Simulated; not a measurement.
# Gd (Gadolinium): which magnetic order is lowest, part 2 of 2

Does Gd (Gadolinium) prefer parallel or opposed moments?

Plane-wave spin-polarised DFT; first run at LDA with U = 6 eV on Gd f; each input names its own settings.

So far, largest site moment (μB): step 2 (run 1 (ferro ++)) 7.44; step 3 (antiferromagnetic, start moments [7.0, -7.0] μB, initial order …) 7.34.

In doubt: warnings of the run leave room for a lower electronic state (steps 4, 5), so energies may not be the lowest and differences between runs may mislead.

**4. Run 3 (antiferro q=(0,1/2,1/2) +−+−)**

Level of this step: LDA with U = 6 eV on Gd f; plane-wave spin-polarised DFT, collinear, default PAW files, self-consistent single point.

Wavevectors q are in fractions of the reciprocal vectors of the first cell as typed.

The cell is doubled to 4 atoms to hold this order.

input.yaml reads:

```yaml
crystal:
  lattice:
    - [3.636, 0.0, 0.0]
    - [-3.636, 6.2977367364, 0.0]
    - [-1.818, 3.1488683682, 5.7826]
  atoms:
    - { symbol: Gd, position: [0.3333333333, 0.2083333333, 0.25], spin: 7.0 }
    - { symbol: Gd, position: [0.3333333333, 0.7083333333, 0.25], spin: -7.0 }
    - { symbol: Gd, position: [0.6666666667, 0.7916666666, 0.75], spin: 7.0 }
    - { symbol: Gd, position: [0.6666666667, 0.2916666666, 0.75], spin: -7.0 }
magnetization:
  spin_polarized: true
kpoints:
  mp_grid: { grid: [10, 10, 10] }
hamiltonian:
  xc: lda
  hubbard: { sites: [{ species: Gd, l: f, u_eff: 6.0 }] }
scf:
  occupations: { method: fermi_dirac, width: 0.1 }
checkpoint:
  write: ground.run
  compress: false
  write_wavefunctions: false
  write_every: 100000
```

Run with:

```
dft run input.yaml --threads 4 --pin off --max-ram 8192MiB --backend cpu --events-out ev --progress --plain --runs-dir out
```

Numbers of over 12 decimals in the logs are rounded to 6 here.

What it wrote:

```text
[...]
Crystal: 4 atoms, lattice volume = 132.413 Å³
Basis set: ecut = 420 eV, 2583 PW (Γ)
Bands: 60, of which v1, the nominal top of the filled ones, is band 36 counted from 1 (35 counted from 0)
Symmetry: 4 space group operations
[...]
k-points: 282 of 1000
[...]
Absolute magnetization: 29.8294 μB (∫|ρ↑−ρ↓|, with the PAW one-centre terms)
[...]
Per-site moments (μB) at R_I (Å): [(7.322740, 1.473869), (-7.322737, 1.473869), (7.322740, 1.473869), (-7.322737, 1.473869)]
Free energy (F): -36506.652203 eV
[...]
Internal energy: -36506.429144 eV  (E = F + TS)
E sigma→0 (E₀):  -36506.540674 eV
Entropy (-TS):   -0.223059 eV (-55.765 meV/atom)
Fermi energy:    11.982899 eV
[...]
Occupation matrices written to <dir>
[key lines of the parts left out:]
SCF converged after 13 iterations (7 of them in the search for the orbital order of the open f shells)
Magnetization: 0.0000 μB (36.0000 up, 36.0000 down)
```

Run time: 2.6 min. Hardware: 4 threads of Arm Neoverse V2, shared host; peak memory 3.4 GiB; 10 min of CPU time.

Site moment by atom:

```
atom  site moment (μB)
 Gd1              7.32
 Gd2             -7.32
 Gd3              7.32
 Gd4             -7.32
```

The run ends antiferromagnetic, with moments up to 7.32 μB, 32.3 meV an atom above the first run in free energy.

**5. Run 4 (antiferro q=(0,1/2,0) +−+−)**

The density is converged from the given moments; the state reached depends on that start.

The cell is doubled to 4 atoms to hold this order.

This run holds the same structure in another cell (c 6.831 → 5.783 Å, α 57.8 → 90.0°, β 105.4 → 90.0°).

input.yaml, the sections that differ from step 4:

```yaml
crystal:
  lattice:
    - [3.636, 0.0, 0.0]
    - [-3.636, 6.2977367364, 0.0]
    - [0.0, 0.0, 5.7826]
  atoms:
    - { symbol: Gd, position: [0.3333333333, 0.3333333334, 0.25], spin: 7.0 }
    - { symbol: Gd, position: [0.3333333333, 0.8333333333, 0.25], spin: -7.0 }
    - { symbol: Gd, position: [0.6666666667, 0.1666666666, 0.75], spin: 7.0 }
    - { symbol: Gd, position: [0.6666666667, 0.6666666666, 0.75], spin: -7.0 }
kpoints:
  mp_grid: { grid: [10, 10, 6] }
# magnetization, hamiltonian, scf, checkpoint: as in step 4
```

What it wrote:

```text
[...]
Crystal: 4 atoms, lattice volume = 132.413 Å³
Basis set: ecut = 420 eV, 2599 PW (Γ)
Bands: 60, of which v1, the nominal top of the filled ones, is band 36 counted from 1 (35 counted from 0)
Symmetry: 8 space group operations
[...]
k-points: 144 of 600
[...]
Absolute magnetization: 30.0334 μB (∫|ρ↑−ρ↓|, with the PAW one-centre terms)
[...]
Per-site moments (μB) at R_I (Å): [(7.346697, 1.473869), (-7.346704, 1.473869), (7.346697, 1.473869), (-7.346704, 1.473869)]
Free energy (F): -36506.667768 eV
[...]
Internal energy: -36506.439036 eV  (E = F + TS)
E sigma→0 (E₀):  -36506.553402 eV
Entropy (-TS):   -0.228732 eV (-57.183 meV/atom)
Fermi energy:    11.980099 eV
[...]
Occupation matrices written to <dir>
[key lines of the parts left out:]
SCF converged after 12 iterations (7 of them in the search for the orbital order of the open f shells)
Magnetization: -0.0000 μB (36.0000 up, 36.0000 down)
```

Elapsed: 84 s, on 4 threads; peak memory 1.9 GiB; 5.5 min of CPU time.

The run ends antiferromagnetic, with moments up to 7.35 μB, 28.4 meV an atom above the first run in free energy.

**6. Ranking**

Lowest of the starts tried; no proof of the ground state. Ranking, by row:

```
                 typed order        final state  order kept  energy over the lowest (meV an atom)  energy (meV a magnetic atom)  largest moment (μB)  net moment (μB a cell)  atoms
                    ferro ++      ferromagnetic         yes                                     0                             0                7.443                   15.43      2
                antiferro +-  antiferromagnetic         yes                                  25.5                          25.5                 7.34                       0      2
  antiferro q=(0,1/2,0) +-+-  antiferromagnetic         yes                                 28.43                         28.43                7.347                       0      4
antiferro q=(0,1/2,1/2) +-+-  antiferromagnetic         yes                                 32.33                         32.33                7.323                       0      4
```

**7. Against a Heisenberg model**

Couplings from a run on the lowest state (constrained moments), the nearest shells, then any above a tenth of the largest J:

```
 pair  distance (Å)  mean J (meV)  range within the shell (meV)
Gd–Gd          3.57         0.963                             0
Gd–Gd          3.64          1.11                             0
Gd–Gd          5.10        -0.500                             0
Gd–Gd          5.78        -0.306                             0
Gd–Gd          6.26        0.0867                             0
Gd–Gd          6.30         0.142                             0
Gd–Gd          6.83        0.0343                             0
Gd–Gd          7.27       -0.0178                             0
Gd–Gd          8.10         0.234                             0
Gd–Gd          8.92         0.164                             0
```

With E = −Σ J e·e over ordered pairs, summed pair by pair out to 11.48 Å, the orders cost (meV a magnetic atom):

```
                 typed order  self-consistent  from the couplings
                    ferro ++              0.0                 0.0
                antiferro +-             25.5                15.3
  antiferro q=(0,1/2,0) +-+-             28.4                13.3
antiferro q=(0,1/2,1/2) +-+-             32.3                18.7
```

**8. Summary of results**

```yaml
lowest_state_found: ferromagnetic (typed ferro ++)
largest_site_moment_in_that_state: 7.44 μB
net_moment_a_cell_in_that_state: 15.4 μB
next_state: antiferromagnetic, 25.5 meV a magnetic atom higher
```

**Reading.** Of the runs that finished, the ferromagnetic state from the start «ferro ++» lies lowest, with moments up to 7.44 μB, 26 meV a magnetic atom below the next, an antiferromagnetic state. The moments on Gd change by no more than 2 % between the orders, so they keep their size. The couplings rank the orders otherwise than the self-consistent runs; why was not tested. These are free energies at a smearing of 0.1 eV; extrapolated to zero width the step to the next state is 32.2 meV a magnetic atom.

Caveats: The k meshes of the cells are not all equivalent, which blurs small differences. Only free energies at a smearing of 0.1 eV are compared; with states at the Fermi level the differences shift at zero width. Only 4 distinct collinear end states were compared; further patterns, canted and longer-period orders are not in the ranking. The cell is a database entry; whether it is the phase that this substance takes at low temperature was not checked, so the results belong to this structure alone. The 4f shell is half filled, so it carries no orbital moment to first order.

[Logs and program files are shortened in this print: banners, set-up blocks, solver, clock and traceback lines can be left out without a mark of their own.]

[Logs are printed without paths, hosts, clocks, repeated set-up lines and the standing remarks that a program may print on its own settings, such as how far it seeks lower states.]

[Hosts, paths, dates, database ids (printed as entryN), source tags and the programs' standing remarks are cut or masked in the printed files.]

[Where a cell is said to come from a database of computed structures, the database is the Materials Project.]
